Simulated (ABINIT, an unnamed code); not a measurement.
# A GW chain in ABINIT: PtSe2 (P-3m1), part 2 of 3

How does a plane-wave GW calculation on PtSe2 (P-3m1) run from the first input to the gap?

ABINIT 10.8.3; PBE and many-body steps on it, plane waves. Known limits of the many-body steps: not at the basis limit; no spin polarisation; d states lean on the start; no spin-orbit coupling; coarse k mesh.

So far. Step 2 (Ground state): The gap is indirect, with the least direct gap 0.45 eV higher.

**3. Bands along the symmetry lines**

Level of this step: DFT, PBE, plane waves, norm-conserving pseudopotentials (ABINIT).

The cheap functional maps the bands first; the places of the edges decide which points the dearer methods must see.

run.abi

```
acell 3*1.0 Angstrom
rprim 
  3.717306547987 0.000000000003 0.000000000000
  -1.858653273996 3.219281904210 0.000000000000
  0.000000000000 0.000000000000 5.820074020000
ntypat 2
znucl 78 34
natom 3
typat 1 2 2
xred 
  0.000000000000 0.000000000000 0.000000000000
  0.666666666667 0.333333333333 0.774611840000
  0.333333333333 0.666666666667 0.225388160000
pp_dirpath "pseudos"
pseudos "Pt.upf, Se.upf"
ecut 48
iscf -2
irdden 1
kptopt 0
nkpt 75
kpt 
  0.00000000 0.00000000 0.00000000
  0.06250000 0.00000000 0.00000000
  0.12500000 0.00000000 0.00000000
  0.18750000 0.00000000 0.00000000
  0.25000000 0.00000000 0.00000000
  0.31250000 0.00000000 0.00000000
  0.37500000 0.00000000 0.00000000
  0.43750000 0.00000000 0.00000000
  0.50000000 0.00000000 0.00000000
  0.47916667 0.04166667 0.00000000
  0.45833333 0.08333333 0.00000000
  0.43750000 0.12500000 0.00000000
  0.41666666 0.16666666 0.00000000
  0.39583333 0.20833333 0.00000000
  0.37500000 0.25000000 0.00000000
  0.35416666 0.29166666 0.00000000
  0.33333333 0.33333333 0.00000000
  0.29166666 0.29166666 0.00000000
  0.25000000 0.25000000 0.00000000
  0.20833333 0.20833333 0.00000000
  0.16666666 0.16666666 0.00000000
  0.12500000 0.12500000 0.00000000
  0.08333333 0.08333333 0.00000000
  0.04166667 0.04166667 0.00000000
  0.00000000 0.00000000 0.00000000
  0.00000000 0.00000000 0.06250000
  0.00000000 0.00000000 0.12500000
  0.00000000 0.00000000 0.18750000
  0.00000000 0.00000000 0.25000000
  0.00000000 0.00000000 0.31250000
  0.00000000 0.00000000 0.37500000
  0.00000000 0.00000000 0.43750000
  0.00000000 0.00000000 0.50000000
  0.06250000 0.00000000 0.50000000
  0.12500000 0.00000000 0.50000000
  0.18750000 0.00000000 0.50000000
  0.25000000 0.00000000 0.50000000
  0.31250000 0.00000000 0.50000000
  0.37500000 0.00000000 0.50000000
  0.43750000 0.00000000 0.50000000
  0.50000000 0.00000000 0.50000000
  0.47916667 0.04166667 0.50000000
  0.45833333 0.08333333 0.50000000
  0.43750000 0.12500000 0.50000000
  0.41666666 0.16666666 0.50000000
  0.39583333 0.20833333 0.50000000
  0.37500000 0.25000000 0.50000000
  0.35416666 0.29166666 0.50000000
  0.33333333 0.33333333 0.50000000
  0.29166666 0.29166666 0.50000000
  0.25000000 0.25000000 0.50000000
  0.20833333 0.20833333 0.50000000
  0.16666666 0.16666666 0.50000000
  0.12500000 0.12500000 0.50000000
  0.08333333 0.08333333 0.50000000
  0.04166667 0.04166667 0.50000000
  0.00000000 0.00000000 0.50000000
  0.50000000 0.00000000 0.50000000
  0.50000000 0.00000000 0.43750000
  0.50000000 0.00000000 0.37500000
  0.50000000 0.00000000 0.31250000
  0.50000000 0.00000000 0.25000000
  0.50000000 0.00000000 0.18750000
  0.50000000 0.00000000 0.12500000
  0.50000000 0.00000000 0.06250000
  0.50000000 -0.00000000 0.00000000
  0.33333333 0.33333333 0.50000000
  0.33333333 0.33333333 0.43750000
  0.33333333 0.33333333 0.37500000
  0.33333333 0.33333333 0.31250000
  0.33333333 0.33333333 0.25000000
  0.33333333 0.33333333 0.18750000
  0.33333333 0.33333333 0.12500000
  0.33333333 0.33333333 0.06250000
  0.33333333 0.33333333 0.00000000
istwfk *1
nband 40
nbdbuf 2
tolwfr 1e-08
nstep 40
prtwf 0
prtvol 0
indata_prefix "in"
outdata_prefix "out"
tmpdata_prefix "tmp"
```

Command:

```sh
> OMP_NUM_THREADS=1 mpirun -n 8 abinit run.abi > log
```

Numbers of over 12 decimals in the logs are rounded to 6 here.

The program printed:

```text
.Version 10.8.3 of ABINIT. v10.8.2 released Aug 2026.

 Symmetries : space group P-3 m 1 (#164); Bravais hP (primitive hexag.)
[... echo of the input left out ...]
== DATASET  1 ==================================================================
-   mpi_nproc: 8, omp_nthreads: 1 (-1 if OMP is not activated)

--- !DatasetInfo
iteration_state: {dtset: 1, }
dimensions: {natom: 3, nkpt: 75, mband: 40, nsppol: 1, nspinor: 1, nspden: 1, mpw: 7494, }
cutoff_energies: {ecut:  48.0, pawecutdg:  -1.0, }
electrons: {nelect:   6.60000000E+01, charge:   0.00000000E+00, occopt:   1.00000000E+00, tsmear:   1.00000000E-02, }

 Real(R)+Recip(G) space primitive vectors, cartesian coordinates (Bohr,Bohr^-1):
 R(1)=  7.0246913  0.0000000  0.0000000  G(1)=  0.1423550  0.0821887  0.0000000
 R(2)= -3.5123457  6.0835611  0.0000000  G(2)=  0.0000000  0.1643774  0.0000000
 R(3)=  0.0000000  0.0000000 10.9983459  G(3)=  0.0000000  0.0000000  0.0909228
 Unit cell volume ucvol=  4.7001584E+02 bohr^3
 Angles (23,13,12)=  9.00000000E+01  9.00000000E+01  1.20000000E+02 degrees

 getcut: wavevector=  0.0000  0.0000  0.0000  ngfft=  45  45  72
         ecut(hartree)=     48.000   => boxcut(ratio)=   2.00835

--- Pseudopotential description ------------------------------------------------
- Pt Generated using ONCVPSP code by D. R. Hamann
- 78.00000  18.00000  171031                  znucl, zion, pspdat
12 -101130 3 -1 1374                          pspcod,pspxc,lmax,lloc,mmax
     nproj     2     2     2     2
  pspatm : epsatm=   26.54007382
         --- l  ekb(1:nproj) -->
             0   17.920611    1.727790
             1    8.059970    1.211854
             2    2.390249    0.351545
[...]
pspatm: atomic psp has been read  and splines computed

- Se Generated using ONCVPSP code by D. R. Hamann
- 34.00000  24.00000  171031                  znucl, zion, pspdat
12 -101130 2 -1 1214                          pspcod,pspxc,lmax,lloc,mmax
     nproj     2     2     2     0
  pspatm : epsatm=   25.39064422
         --- l  ekb(1:nproj) -->
[...]
pspatm: atomic psp has been read  and splines computed

--------------------------------------------------------------------------------

================================================================================
 prteigrs : about to open file out_EIG
 Non-SCF case, kpt    1 (  0.00000  0.00000  0.00000), residuals and eigenvalues=
  6.02E-09  2.66E-09  3.29E-09  2.75E-09  3.83E-09  1.50E-09  9.16E-09  1.78E-09
  3.99E-09  4.51E-09  3.95E-09  7.81E-09  5.46E-09  4.63E-09  3.48E-09  4.96E-09
  7.71E-09  5.25E-09  4.79E-09  4.80E-09  9.98E-09  3.06E-09  6.70E-09  8.85E-09
[...]
-7.4005E+00 -7.4005E+00 -5.1764E+00 -5.1764E+00 -5.1764E+00 -5.1764E+00
 -5.1750E+00 -5.1750E+00 -3.3877E+00 -1.7026E+00 -1.7026E+00 -1.7006E+00
 -1.5076E+00 -1.5076E+00 -1.5076E+00 -1.5076E+00 -1.5064E+00 -1.5064E+00
[...]
Non-SCF case, kpt    3 (  0.12500  0.00000  0.00000), residuals and eigenvalues=
[...]
4.6282E-01  5.2531E-01  5.6831E-01  6.2533E-01
[...]
Non-SCF case, kpt   74 (  0.33333  0.33333  0.06250), residuals and eigenvalues=
[...]
Non-SCF case, kpt   75 (  0.33333  0.33333  0.00000), residuals and eigenvalues=
[...]
3.6573E-02  5.5774E-02  5.5775E-02  1.0536E-01  1.0536E-01  1.4157E-01
  1.6022E-01  2.0475E-01  2.0475E-01  2.8301E-01  2.8301E-01  4.2938E-01
[...]
--- !ResultsGS
iteration_state: {dtset: 1, }
comment   : Summary of ground state results
lattice_vectors:
- [  7.0246913,   0.0000000,   0.0000000, ]
- [ -3.5123457,   6.0835611,   0.0000000, ]
- [  0.0000000,   0.0000000,  10.9983459, ]
lattice_lengths: [   7.02469,    7.02469,   10.99835, ]
lattice_angles: [ 90.000,  90.000, 120.000, ] # degrees, (23, 13, 12)
lattice_volume:   4.7001584E+02
convergence: {deltae:  0.000E+00, res2:  0.000E+00, residm:  9.994E-09, diffor:  0.000E+00, }
etotal    :  -8.07159599E+02
entropy   :   0.00000000E+00
fermie    :   2.55706604E-01
cartesian_stress_tensor: null
pressure_GPa: null
xred      :
- [  0.0000E+00,   0.0000E+00,   0.0000E+00, Pt]
- [  6.6667E-01,   3.3333E-01,   7.7461E-01, Se]
- [  3.3333E-01,   6.6667E-01,   2.2539E-01, Se]
cartesian_forces: null
force_length_stats: {min: null, max: null, mean: null, }

 Integrated electronic density in atomic spheres:
 ------------------------------------------------
 Atom  Sphere_radius  Integrated_density
[...]
================================================================================

 ----iterations are completed or convergence reached----

 Mean square residual over all n,k,spin=   49.061E-10; max=  99.942E-10
 reduced coordinates (array xred) for    3 atoms
[...]
0.666666666667      0.333333333333      0.774611840000
       0.333333333333      0.666666666667      0.225388160000

 cartesian coordinates (angstrom) at end:
[...]
2      1.858653     1.073094     4.508298
    3     -1.67e-12     2.146188     1.311776
 length scales=  1.889726125908  1.889726125908  1.889726125908 bohr
              =  1.000000000000  1.000000000000  1.000000000000 angstroms
 prteigrs : about to open file out_EIG
 Eigenvalues (hartree) for nkpt=  75  k points:
 kpt#   1, nband= 40, wtk=  1.00000, kpt=  0.0000  0.0000  0.0000 (reduced coord)
[...]
kpt#   2, nband= 40, wtk=  1.00000, kpt=  0.0625  0.0000  0.0000 (reduced coord)
[...]
kpt#   3, nband= 40, wtk=  1.00000, kpt=  0.1250  0.0000  0.0000 (reduced coord)
[...]
kpt#  74, nband= 40, wtk=  1.00000, kpt=  0.3333  0.3333  0.0625 (reduced coord)
[...]
kpt#  75, nband= 40, wtk=  1.00000, kpt=  0.3333  0.3333  0.0000 (reduced coord)
[...]
0.03657    0.05577    0.05578    0.10536    0.10536    0.14157    0.16022    0.20475
   0.20475    0.28301    0.28301    0.42938    0.55956    0.60052    0.60052    0.62808

== END DATASET(S) ==============================================================
================================================================================

 -outvars: echo values of variables after computation  --------
            nband          40
             nkpt          75
          spgroup         164
 [... the other variables as echoed above ...]

 Calculation completed.
```

This step gave:

```yaml
gap: 0.6014 eV
k_of_the_valence_top: 0.0417, 0.0417, 0
k_of_the_conduction_bottom: 0.2917, 0.2917, 0
least_direct_gap: 1.230 eV
```

The gap is 0.601 eV, −0.141 eV from the run before at this level.

Electronic bands along the path, in eV, zero at the top of the highest filled band:

| point | band 30 | band 31 | band 32 | band 33 | band 34 | band 35 | band 36 | band 37 |
| --- | --- | --- | --- | --- | --- | --- | --- | --- |
| Γ | -2.11 | -0.57 | -0.57 | -0.03 | 2.23 | 2.23 | 4.21 | 4.70 |
| halfway | -2.88 | -1.44 | -1.04 | -0.78 | 1.31 | 2.07 | 5.20 | 6.54 |
| M | -2.86 | -2.64 | -2.55 | -2.50 | 1.42 | 2.35 | 4.67 | 5.86 |
| halfway | -2.95 | -2.88 | -2.09 | -1.39 | 1.19 | 1.28 | 4.84 | 7.29 |
| K | -3.14 | -2.63 | -1.42 | -1.42 | 0.71 | 0.71 | 4.69 | 8.23 |
| halfway | -2.89 | -1.68 | -1.59 | -0.27 | 1.05 | 1.72 | 5.68 | 7.29 |
| Γ | -2.11 | -0.57 | -0.57 | -0.03 | 2.23 | 2.23 | 4.21 | 4.70 |
| halfway | -2.12 | -0.81 | -0.63 | -0.63 | 2.36 | 2.36 | 4.79 | 5.20 |
| A | -2.14 | -1.53 | -0.69 | -0.69 | 2.49 | 2.49 | 5.06 | 6.09 |
| halfway | -2.82 | -1.21 | -0.92 | -0.88 | 0.76 | 1.83 | 4.98 | 6.66 |
| L | -2.90 | -2.61 | -2.34 | -1.49 | 1.86 | 1.94 | 4.22 | 5.27 |
| halfway | -2.97 | -2.94 | -1.77 | -1.67 | 1.52 | 2.03 | 5.05 | 6.14 |
| H | -3.16 | -3.12 | -1.78 | -1.78 | 1.76 | 1.76 | 6.36 | 7.07 |
| halfway | -2.83 | -1.34 | -1.10 | -1.03 | 0.91 | 1.42 | 5.72 | 6.86 |
| A | -2.14 | -1.53 | -0.69 | -0.69 | 2.49 | 2.49 | 5.06 | 6.09 |
| jump to L | -2.90 | -2.61 | -2.34 | -1.49 | 1.86 | 1.94 | 4.22 | 5.27 |
| halfway | -2.90 | -2.62 | -2.44 | -1.98 | 1.78 | 2.10 | 4.10 | 5.72 |
| M | -2.86 | -2.64 | -2.55 | -2.50 | 1.42 | 2.35 | 4.67 | 5.86 |
| jump to H | -3.16 | -3.12 | -1.78 | -1.78 | 1.76 | 1.76 | 6.36 | 7.07 |
| halfway | -3.14 | -2.88 | -1.62 | -1.62 | 1.22 | 1.22 | 5.38 | 8.06 |
| K | -3.14 | -2.63 | -1.42 | -1.42 | 0.71 | 0.71 | 4.69 | 8.23 |

**4. Empty states on the mesh, 3×3×2 mesh, 184 bands**

The sums over transitions need many empty states on a uniform mesh; this step solves for them.

run.abi

```
acell 3*1.0 Angstrom
rprim 
  3.717306547987 0.000000000003 0.000000000000
  -1.858653273996 3.219281904210 0.000000000000
  0.000000000000 0.000000000000 5.820074020000
ntypat 2
znucl 78 34
natom 3
typat 1 2 2
xred 
  0.000000000000 0.000000000000 0.000000000000
  0.666666666667 0.333333333333 0.774611840000
  0.333333333333 0.666666666667 0.225388160000
pp_dirpath "pseudos"
pseudos "Pt.upf, Se.upf"
ecut 48
ngkpt 3 3 2
nshiftk 1
shiftk 0 0 0
kptopt 1
chksymbreak 0
iscf -2
irdden 1
istwfk *1
nband 184
nbdbuf 16
tolwfr 1e-09
nstep 60
prtvol 0
indata_prefix "in"
outdata_prefix "out"
tmpdata_prefix "tmp"
```

The program printed:

```text
.Version 10.8.3 of ABINIT. v10.8.2 released Aug 2026.

 Symmetries : space group P-3 m 1 (#164); Bravais hP (primitive hexag.)
[... echo of the input left out ...]
== DATASET  1 ==================================================================
-   mpi_nproc: 8, omp_nthreads: 1 (-1 if OMP is not activated)
-    --> not optimal distribution: autoparal keyword recommended in input file <--

--- !DatasetInfo
iteration_state: {dtset: 1, }
dimensions: {natom: 3, nkpt: 6, mband: 184, nsppol: 1, nspinor: 1, nspden: 1, mpw: 7482, }
cutoff_energies: {ecut:  48.0, pawecutdg:  -1.0, }
electrons: {nelect:   6.60000000E+01, charge:   0.00000000E+00, occopt:   1.00000000E+00, tsmear:   1.00000000E-02, }

 Real(R)+Recip(G) space primitive vectors, cartesian coordinates (Bohr,Bohr^-1):
 R(1)=  7.0246913  0.0000000  0.0000000  G(1)=  0.1423550  0.0821887  0.0000000
 R(2)= -3.5123457  6.0835611  0.0000000  G(2)=  0.0000000  0.1643774  0.0000000
 R(3)=  0.0000000  0.0000000 10.9983459  G(3)=  0.0000000  0.0000000  0.0909228
 Unit cell volume ucvol=  4.7001584E+02 bohr^3
 Angles (23,13,12)=  9.00000000E+01  9.00000000E+01  1.20000000E+02 degrees

 getcut: wavevector=  0.0000  0.0000  0.0000  ngfft=  45  45  72
         ecut(hartree)=     48.000   => boxcut(ratio)=   2.00835

--- Pseudopotential description ------------------------------------------------
- Pt Generated using ONCVPSP code by D. R. Hamann
- 78.00000  18.00000  171031                  znucl, zion, pspdat
12 -101130 3 -1 1374                          pspcod,pspxc,lmax,lloc,mmax
     nproj     2     2     2     2
  pspatm : epsatm=   26.54007382
         --- l  ekb(1:nproj) -->
             0   17.920611    1.727790
             1    8.059970    1.211854
             2    2.390249    0.351545
[...]
pspatm: atomic psp has been read  and splines computed

- Se Generated using ONCVPSP code by D. R. Hamann
- 34.00000  24.00000  171031                  znucl, zion, pspdat
12 -101130 2 -1 1214                          pspcod,pspxc,lmax,lloc,mmax
     nproj     2     2     2     0
  pspatm : epsatm=   25.39064422
         --- l  ekb(1:nproj) -->
[...]
pspatm: atomic psp has been read  and splines computed

--------------------------------------------------------------------------------

================================================================================
 prteigrs : about to open file out_EIG
 Non-SCF case, kpt    1 (  0.00000  0.00000  0.00000), residuals and eigenvalues=
  4.75E-10  7.10E-10  9.45E-10  9.04E-10  7.89E-10  8.31E-10  1.52E-10  4.19E-10
  2.30E-10  7.08E-10  9.48E-10  5.81E-10  6.49E-10  9.77E-10  6.85E-10  7.25E-10
  4.50E-10  3.20E-10  6.15E-10  5.98E-10  8.66E-10  4.64E-10  3.77E-10  5.45E-10
[...]
-7.4005E+00 -7.4005E+00 -5.1764E+00 -5.1764E+00 -5.1764E+00 -5.1764E+00
 -5.1750E+00 -5.1750E+00 -3.3877E+00 -1.7026E+00 -1.7026E+00 -1.7006E+00
 -1.5076E+00 -1.5076E+00 -1.5076E+00 -1.5076E+00 -1.5064E+00 -1.5064E+00
[...]
3.3588E+00  3.3588E+00  3.3658E+00  3.3658E+00  3.3896E+00  3.3896E+00
  3.4020E+00  3.4020E+00  3.4401E+00  3.4773E+00  3.4981E+00  3.4981E+00
  3.5119E+00  3.5122E+00  3.5739E+00  3.5790E+00
 prteigrs : prtvol=0 or 1, do not print more k-points.

--- !ResultsGS
iteration_state: {dtset: 1, }
comment   : Summary of ground state results
lattice_vectors:
- [  7.0246913,   0.0000000,   0.0000000, ]
- [ -3.5123457,   6.0835611,   0.0000000, ]
- [  0.0000000,   0.0000000,  10.9983459, ]
lattice_lengths: [   7.02469,    7.02469,   10.99835, ]
lattice_angles: [ 90.000,  90.000, 120.000, ] # degrees, (23, 13, 12)
lattice_volume:   4.7001584E+02
convergence: {deltae:  0.000E+00, res2:  0.000E+00, residm:  9.983E-10, diffor:  0.000E+00, }
etotal    :  -8.07159599E+02
entropy   :   0.00000000E+00
fermie    :   2.55706604E-01
cartesian_stress_tensor: null
pressure_GPa: null
xred      :
- [  0.0000E+00,   0.0000E+00,   0.0000E+00, Pt]
- [  6.6667E-01,   3.3333E-01,   7.7461E-01, Se]
- [  3.3333E-01,   6.6667E-01,   2.2539E-01, Se]
cartesian_forces: null
force_length_stats: {min: null, max: null, mean: null, }

 Integrated electronic density in atomic spheres:
 ------------------------------------------------
 Atom  Sphere_radius  Integrated_density
[...]
================================================================================

 ----iterations are completed or convergence reached----

 Mean square residual over all n,k,spin=   45.394E-11; max=  99.827E-11
 reduced coordinates (array xred) for    3 atoms
[...]
0.666666666667      0.333333333333      0.774611840000
       0.333333333333      0.666666666667      0.225388160000

 cartesian coordinates (angstrom) at end:
    1      0.000000     0.000000     0.000000
    2      1.858653     1.073094     4.508298
    3     -1.67e-12     2.146188     1.311776
 length scales=  1.889726125908  1.889726125908  1.889726125908 bohr
              =  1.000000000000  1.000000000000  1.000000000000 angstroms
 prteigrs : about to open file out_EIG
 Eigenvalues (hartree) for nkpt=   6  k points:
 kpt#   1, nband=184, wtk=  0.05556, kpt=  0.0000  0.0000  0.0000 (reduced coord)
[...]
3.35878    3.35878    3.36584    3.36584    3.38961    3.38962    3.40195    3.40195
   3.44011    3.47733    3.49811    3.49811    3.51194    3.51224    3.57393    3.57904
 prteigrs : prtvol=0 or 1, do not print more k-points.

== END DATASET(S) ==============================================================
================================================================================

 -outvars: echo values of variables after computation  --------
            nband         184
             nkpt           6
          spgroup         164
 [... the other variables as echoed above ...]

 Calculation completed.
```

Numbers from this step:

```yaml
gap: 0.7429 eV
k_of_the_valence_top: 0, 0, 0
k_of_the_conduction_bottom: 0.3333, 0.3333, 0
least_direct_gap: 2.107 eV
k_points_computed: 6
lowest_point_of_the_top_converged_band_above_the_valence_top: 80.9141 eV
```

On this mesh the gap is 0.743 eV.

[end of part 2 of 3]

[Paths, hosts, dates, memory and timing lines, banners, echoed tables and standing remarks are left out of the program output.]

[Logs are printed without paths, hosts, clocks, repeated set-up lines and the standing remarks that a program may print on its own settings, such as how far it seeks lower states.]

[Runs of the session that timed out or met a known fault of the program may be left out.]

[Hosts, paths, dates, database ids (printed as entryN), source tags and the programs' standing remarks are cut or masked in the printed files.]

[G0W0 gaps are taken among the corrected bands and points alone; a level outside them can change the order at an edge.]

[Where the unnamed code stands beside ABINIT at settings called matched, ABINIT's density can come from a denser mesh and the files from another edition; pairs whose starting gaps differed by over 0.03 eV were left out, so agreement reads better than it is.]
